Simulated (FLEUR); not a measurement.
**E(M) of VRu**

Wanted: E(M) for VRu, with its minima.

Program: FLEUR MaX-R8.1. Level of theory: PBE; all-electron FLAPW, Dirac cores, scalar-relativistic bands. Results are calculated unless marked as measured.

**1. Set-up**

It takes space group Pm-3m (No. 221, cubic). Conventional cell: a = 2.990 Å, b = 2.990 Å, c = 2.990 Å, α = 90.00°, β = 90.00°, γ = 90.00°. Nearest to V lie 8 Ru at 2.59 Å. Nearest to Ru lie 8 V at 2.59 Å. Farther neighbours are not listed.

**2. Unconstrained state**

The free run tells which range of moments is worth scanning.

inpgen writes inp.xml from crystal.txt; cutoffs, mixing, functional, smearing and local orbitals are then set in the file. The k list default-1 (kpts.xml, not shown) is a Γ-centred 10×10×10 mesh; where the ranks do not divide the number of points, some are split in two of half the weight. The seed on Ru dies away in this run, so the pattern is judged on the other seeded atoms.

The input, inp.xml:

```
<?xml version="1.0" encoding="UTF-8" standalone="no"?>
<fleurInput fleurInputVersion="0.39">
   <comment>
      VRu
   </comment>
   <calculationSetup>
      <cutoffs Kmax="3.6" Gmax="10.8" GmaxXC="10.8" numbands="0"/>
      <scfLoop itmax="90" minDistance="0.00002" maxIterBroyd="15" imix="Anderson" alpha="0.05" precondParam="0.0" spinf="2.0" sdNocoIR="T"/>
      <coreElectrons ctail="T" frcor="F" kcrel="0" coretail_lmax="0"/>
      <xcFunctional name="pbe" relativisticCorrections="F"/>
      <magnetism jspins="2"/>
      <soc l_soc="F" theta="0.0" phi="0.0" spav="F"/>
      <expertModes spex="0" secvar="F"/>
      <geometryOptimization l_f="F" forcealpha="1.0" forcemix="BFGS" epsdisp="0.00001" epsforce="0.00001"/>
      <ldaU l_linMix="F" mixParam="0.05" spinf="1.0"/>
   </calculationSetup>
   <cell>
      <bzIntegration valenceElectrons="27.0" mode="hist" fermiSmearingEnergy="0.00183747">
         <kPointListSelection listName="default-1"/>
         <xi:include xmlns:xi="http://www.w3.org/2001/XInclude" href="kpts.xml"> </xi:include>
      </bzIntegration>
      <xi:include xmlns:xi="http://www.w3.org/2001/XInclude" href="sym.xml"> </xi:include>
      <bulkLattice scale="1.0">
         <bravaisMatrix>
            <row-1>    5.6502811125540005     0.0000000000000000     0.0000000000000000</row-1>
            <row-2>    0.0000000000000000     5.6502811125540005     0.0000000000000000</row-2>
            <row-3>    0.0000000000000000     0.0000000000000000     5.6502811125540005</row-3>
         </bravaisMatrix>
      </bulkLattice>
   </cell>
   <atomSpecies>
      <species name="Vanadium (1.501" element="V" atomicNumber="23">
         <mtSphere radius="2.39" gridPoints="791" logIncrement="0.015"/>
         <atomicCutoffs lmax="8" lnonsphr="6"/>
         <electronConfig flipSpins="F">
            <coreConfig>(1s1/2) (2s1/2) (2p1/2) (2p3/2)</coreConfig>
            <valenceConfig>(3s1/2) (3p1/2) (3p3/2) (4s1/2) (3d3/2) (3d5/2)</valenceConfig>
            <stateOccupation state="(3d3/2)" spinUp="0.6" spinDown="0.6"/>
            <stateOccupation state="(3d5/2)" spinUp="1.6505" spinDown="0.1495"/>
         </electronConfig>
         <energyParameters s="4" p="4" d="3" f="4"/>
         <lo type="SCLO" l="0" n="3" eDeriv="0"/>
         <lo type="SCLO" l="1" n="3" eDeriv="0"/>
      </species>
      <species name="Ruthenium 1.500" element="Ru" atomicNumber="44">
         <mtSphere radius="2.39" gridPoints="791" logIncrement="0.016"/>
         <atomicCutoffs lmax="8" lnonsphr="6"/>
         <electronConfig flipSpins="F">
            <coreConfig>(1s1/2) (2s1/2) (2p1/2) (2p3/2) (3s1/2) (3p1/2) (3p3/2) (4s1/2) (3d3/2) (3d5/2)</coreConfig>
            <valenceConfig>(4p1/2) (4p3/2) (5s1/2) (4d3/2) (4d5/2)</valenceConfig>
            <stateOccupation state="(5s1/2)" spinUp="0.5" spinDown="0.5"/>
            <stateOccupation state="(4d3/2)" spinUp="1.4" spinDown="1.4"/>
            <stateOccupation state="(4d5/2)" spinUp="2.85" spinDown="1.35"/>
         </electronConfig>
         <energyParameters s="5" p="5" d="4" f="4"/>
         <lo type="SCLO" l="1" n="4" eDeriv="0"/>
      </species>
   </atomSpecies>
   <atomGroups>
      <atomGroup species="Vanadium (1.501">
         <relPos label="                   1">1.000/2.000 1.000/2.000 1.000/2.000</relPos>
         <force calculate="T" relaxXYZ="TTT"/>
      </atomGroup>
      <atomGroup species="Ruthenium 1.500">
         <relPos label="                   2">.0000000000 .0000000000 .0000000000</relPos>
         <force calculate="T" relaxXYZ="TTT"/>
      </atomGroup>
   </atomGroups>
   <output dos="F" band="F" slice="F">
      <bandDOS minEnergy="-.5*Htr" maxEnergy="0.5*Htr" sigma="0.015" storeEVData="T"/>
      <plotting iplot="0" polar="F">
         <plot TwoD="T" vec1="  1.0  0.0  0.0" vec2="  0.0  1.0  0.0" vec3="  0.0  0.0  1.0" zero="  0.0  0.0  0.0" file="plot"/>
      </plotting>
      <moessbauerParams electricFieldGradient="F" isomerShift="F" coreHyperfine="F" valenceHyperfine="F"/>
   </output>
</fleurInput>
```

The input, crystal.txt:

```
VRu
&input film=F cartesian=F /
2.99000000000  0.00000000000  0.00000000000
0.00000000000  2.99000000000  0.00000000000
0.00000000000  0.00000000000  2.99000000000
1.8897261246
1.0 1.0 1.0

2
23 0.50000000000  0.50000000000  0.50000000000 : 1.501
44 0.00000000000  0.00000000000  0.00000000000 : 1.500

&kpt div1=10 div2=10 div3=10 gamma=T /
```

Started as:

```
> OMP_NUM_THREADS=1 inpgen -f crystal.txt > inpgen.log  # inp.xml is then edited as shown
> OMP_NUM_THREADS=1 mpirun -n 4 fleur_MPI > fleur.log
```

What it wrote:

```text
Welcome to FLEUR        (www.flapw.de)
      MaX-Release 8.1          (www.max-centre.eu)

 ========== k-point set info ==========
 Selected k-point list: default-1
 k-point list type: mesh
 10 x 10 x 10
 Number of k points: 56

 ------------Calculation Setup---------------------------
 Number of MPI-tasks      :            4
 Number of PE/node        :            4
 Number of OMP-threads    :            1
 k-points in parallel     :            4
 pe's per k-point         :            1
 No of k-point loops      :           14
 Eigenvalue solver        :       lapack
 Number of basis functions:          162
 Approximate size of matrices (H+S) per k-point:         0.000 GB
 --------------------------------------------------------
 Iteration:     1   Distance:      27.00632013 me/bohr^3
 Iteration:     2   Distance:      19.13837657 me/bohr^3
 Iteration:     3   Distance:      17.47092458 me/bohr^3
 Iteration:     4   Distance:       9.82801000 me/bohr^3
 Iteration:     5   Distance:       7.51721719 me/bohr^3
 Iteration:     6   Distance:      18.52711302 me/bohr^3
 Iteration:     7   Distance:       4.61994995 me/bohr^3
 Iteration:     8   Distance:       4.99770188 me/bohr^3
 Iteration:     9   Distance:       4.07495547 me/bohr^3
 Iteration:    10   Distance:       1.21470550 me/bohr^3
[... 14 iterations left out ...]
 Iteration:    25   Distance:       0.00470445 me/bohr^3
 Iteration:    26   Distance:       0.00298442 me/bohr^3
 Iteration:    27   Distance:       0.00120023 me/bohr^3
 Iteration:    28   Distance:       0.00025682 me/bohr^3
 Iteration:    29   Distance:       0.00025692 me/bohr^3
 Iteration:    30   Distance:       0.00024984 me/bohr^3
 Iteration:    31   Distance:       0.00023531 me/bohr^3
 Iteration:    32   Distance:       0.00006352 me/bohr^3
 Iteration:    33   Distance:       0.00003842 me/bohr^3
 Iteration:    34   Distance:       0.00001357 me/bohr^3

 ********************************************************************
 Run finished successfully
 Stop message:
   all done
 ********************************************************************

--- out.xml (last complete iteration) ---
<iteration numberForCurrentRun="   34" overallNumber="   34">
         [... left out ...]
         <bandgap value="0.0024760296" units="eV"/>
         <sumValenceSingleParticleEnergies value="-11.1307280003" units="Htr"/>
         <FermiEnergy value="0.4916198716" units="Htr"/>
         <valenceDensity>
            <mtCharges spin="1">
               <mtCharge atomType="1" total="6.1036776" s="1.1731184" p="3.1761409" d="1.7221955" f="0.0252678"/>
               <mtCharge atomType="2" total="6.2043472" s="0.1776305" p="3.1426873" d="2.8591684" f="0.0207713"/>
            </mtCharges>
            <mtCharges spin="2">
               <mtCharge atomType="1" total="5.6431162" s="1.1680459" p="3.1716210" d="1.2720364" f="0.0246039"/>
               <mtCharge atomType="2" total="6.2362164" s="0.1785483" p="3.1360453" d="2.9020434" f="0.0162491"/>
            </mtCharges>
            <spinDependentCharge spin="1" total="13.7308588" interstitial="1.4228340" mtSpheres="12.3080248"/>
            <spinDependentCharge spin="2" total="13.2691412" interstitial="1.3898086" mtSpheres="11.8793326"/>
            <totalCharge value="27.0000000000"/>
         </valenceDensity>
         [... left out ...]
         <allElectronCharges>
            <spinDependentCharge spin="1" total="33.7308588" interstitial="1.4249556" mtSpheres="32.3059032"/>
            <spinDependentCharge spin="2" total="33.2691412" interstitial="1.3919308" mtSpheres="31.8772104"/>
            <totalCharge value="66.9999999824"/>
         </allElectronCharges>
         <magneticMomentsInMTSpheres units="muBohr">
            <globalMagMoment atomType="1" vec="0.00000   0.00000   0.46056"/>
            <localMagMoment atomType="1" vec="0.00000   0.00000   0.46056"/>
            <globalMagMoment atomType="2" vec="0.00000   0.00000  -0.03187"/>
            <localMagMoment atomType="2" vec="0.00000   0.00000  -0.03187"/>
         </magneticMomentsInMTSpheres>
         <moessbauerParams unitsHFF="kG" unitsIS="e/bohr^3" unitsEFG="Htr/bohr^2">
         </moessbauerParams>
         <totalEnergy value="    -5481.1955167543" units="Htr">
            <sumOfEigenvalues value="    -3247.3457284100">
               <coreElectrons value="-3236.2150004096"/>
               <valenceElectrons value="-11.1307280003"/>
            </sumOfEigenvalues>
            <densityCoulombPotentialIntegral value="-8688.8651090312"/>
            <densityEffectivePotentialIntegral value="-8922.3269989499"/>
            <chargeDenXCDenIntegral value="-179.3031204973"/>
            <FockExchangeEnergyValence value="0.0000000000"/>
            <FockExchangeEnergyCore value="0.0000000000"/>
            <atomTypeDependentContributions atomType="1">
               <electronNucleiInteractionDifferentMTs value="1127.2696614563"/>
               <MadelungTerm value="-10.7841496062"/>
            </atomTypeDependentContributions>
            <atomTypeDependentContributions atomType="2">
               <electronNucleiInteractionDifferentMTs value="5471.0649995436"/>
               <MadelungTerm value="-23.3223016752"/>
            </atomTypeDependentContributions>
            <tkbTimesEntropy value="0.0009326934"/>
            <freeEnergy value="-5481.1964494478"/>
            <extrapolationTo0K value="-5481.1959831010"/>
         </totalEnergy>
         <densityConvergence units="me/bohr^3">
            <chargeDensity spin="1" distance="0.0000075560"/>
            <chargeDensity spin="2" distance="0.0000079706"/>
            <overallChargeDensity distance="0.0000075648"/>
            <spinDensity distance="0.0000135654"/>
         </densityConvergence>
      </iteration>
```

The job ended after 17 s (4 MPI ranks of Intel Xeon Platinum 8488C (Sapphire Rapids), shared host; peak memory 0.23 GiB).

This step gave:

```
free energy                                                       : -149150.9537 eV
program's band gap on this mesh (in a metal only a level spacing) : 0.002476 eV
magnetization                                                     : 0.4617 μB
final state                                                       : ferromagnetic
largest moment                                                    : 0.4606 μB
```

After 34 cycles the largest moment stands at 0.461 μB.

**3. No spin polarisation**

inp.xml: that of step 2 with these lines changed.

```diff
@@ -10,3 +10,3 @@
       <xcFunctional name="pbe" relativisticCorrections="F"/>
-      <magnetism jspins="2"/>
+      <magnetism jspins="1"/>
       <soc l_soc="F" theta="0.0" phi="0.0" spav="F"/>
@@ -31,3 +31,3 @@
    <atomSpecies>
-      <species name="Vanadium (1.501" element="V" atomicNumber="23">
+      <species name="Vanadium (V)" element="V" atomicNumber="23">
          <mtSphere radius="2.39" gridPoints="791" logIncrement="0.015"/>
@@ -37,4 +37,4 @@
             <valenceConfig>(3s1/2) (3p1/2) (3p3/2) (4s1/2) (3d3/2) (3d5/2)</valenceConfig>
-            <stateOccupation state="(3d3/2)" spinUp="0.6" spinDown="0.6"/>
-            <stateOccupation state="(3d5/2)" spinUp="1.6505" spinDown="0.1495"/>
+            <stateOccupation state="(3d3/2)" spinUp="0.600000" spinDown="0.600000"/>
+            <stateOccupation state="(3d5/2)" spinUp="0.900000" spinDown="0.900000"/>
          </electronConfig>
@@ -44,3 +44,3 @@
       </species>
-      <species name="Ruthenium 1.500" element="Ru" atomicNumber="44">
+      <species name="Ruthenium (Ru)" element="Ru" atomicNumber="44">
          <mtSphere radius="2.39" gridPoints="791" logIncrement="0.016"/>
@@ -50,5 +50,5 @@
             <valenceConfig>(4p1/2) (4p3/2) (5s1/2) (4d3/2) (4d5/2)</valenceConfig>
-            <stateOccupation state="(5s1/2)" spinUp="0.5" spinDown="0.5"/>
-            <stateOccupation state="(4d3/2)" spinUp="1.4" spinDown="1.4"/>
-            <stateOccupation state="(4d5/2)" spinUp="2.85" spinDown="1.35"/>
+            <stateOccupation state="(5s1/2)" spinUp="0.500000" spinDown="0.500000"/>
+            <stateOccupation state="(4d3/2)" spinUp="1.400000" spinDown="1.400000"/>
+            <stateOccupation state="(4d5/2)" spinUp="2.100000" spinDown="2.100000"/>
          </electronConfig>
@@ -59,3 +59,3 @@
    <atomGroups>
-      <atomGroup species="Vanadium (1.501">
+      <atomGroup species="Vanadium (V)">
          <relPos label="                   1">1.000/2.000 1.000/2.000 1.000/2.000</relPos>
@@ -63,3 +63,3 @@
       </atomGroup>
-      <atomGroup species="Ruthenium 1.500">
+      <atomGroup species="Ruthenium (Ru)">
          <relPos label="                   2">.0000000000 .0000000000 .0000000000</relPos>
```

crystal.txt: that of step 2 with these lines changed.

```diff
@@ -9,4 +9,4 @@
 2
-23 0.50000000000  0.50000000000  0.50000000000 : 1.501
-44 0.00000000000  0.00000000000  0.00000000000 : 1.500
+23 0.50000000000  0.50000000000  0.50000000000
+44 0.00000000000  0.00000000000  0.00000000000
```

What it wrote:

```text
[banner, memory and clock lines left out]
Welcome to FLEUR        (www.flapw.de)
      MaX-Release 8.1          (www.max-centre.eu)

 ========== k-point set info ==========
 Selected k-point list: default-1
 k-point list type: mesh
 10 x 10 x 10
 Number of k points: 56

 [... set-up left out ...]
 Iteration:     1   Distance:      28.15167125 me/bohr^3
 Iteration:     2   Distance:      19.17127950 me/bohr^3
 Iteration:     3   Distance:      13.50436294 me/bohr^3
 Iteration:     4   Distance:       7.30765062 me/bohr^3
 Iteration:     5   Distance:      12.79730282 me/bohr^3
 Iteration:     6   Distance:       6.93730822 me/bohr^3
 Iteration:     7   Distance:       2.55198992 me/bohr^3
 Iteration:     8   Distance:       1.46666176 me/bohr^3
[... lines left out ...]
 Iteration:    14   Distance:       0.00588826 me/bohr^3
 Iteration:    15   Distance:       0.00037538 me/bohr^3
 Iteration:    16   Distance:       0.00021500 me/bohr^3
 Iteration:    17   Distance:       0.00012244 me/bohr^3
 Iteration:    18   Distance:       0.00006106 me/bohr^3
 Iteration:    19   Distance:       0.00000999 me/bohr^3

 ********************************************************************
 Run finished successfully
 Stop message:
   all done
 ********************************************************************

--- out.xml (last complete iteration) ---
<iteration numberForCurrentRun="   19" overallNumber="   19">
         [... left out ...]
         <bandgap value="0.0039738215" units="eV"/>
         <sumValenceSingleParticleEnergies value="-11.1388098872" units="Htr"/>
         <FermiEnergy value="0.4926796038" units="Htr"/>
         [... left out ...]
         <totalEnergy value="    -5481.1954545632" units="Htr">
            <sumOfEigenvalues value="    -3247.3754601100">
               <coreElectrons value="-3236.2366502228"/>
               <valenceElectrons value="-11.1388098872"/>
            </sumOfEigenvalues>
         [... left out ...]
            <freeEnergy value="-5481.1964325489"/>
            <extrapolationTo0K value="-5481.1959435561"/>
         </totalEnergy>
         <densityConvergence units="me/bohr^3">
            <chargeDensity spin="1" distance="0.0000099942"/>
         </densityConvergence>
      </iteration>
```

Wall time 6.9 s (4 MPI ranks); peak memory 0.21 GiB; 26 s of CPU time.

This step gave:

| Item | Value |
| --- | --- |
| free energy | -149150.9532 eV |
| program's band gap on this mesh (in a metal only a level spacing) | 0.003974 eV |
| final state | non-magnetic (no spin polarisation) |

Its energy lies +0.5 meV a cell from the free run's.

[end of part 1 of 2]

[Logs and program files are shortened in this print: banners, set-up blocks, solver, clock and traceback lines can be left out without a mark of their own.]

[Logs are printed without paths, hosts, clocks, repeated set-up lines and the standing remarks that a program may print on its own settings, such as how far it seeks lower states.]

[Hosts, paths, dates, database ids (printed as entryN), source tags and the programs' standing remarks are cut or masked in the printed files.]

[Where a cell is said to come from a database of computed structures, the database is the Materials Project.]
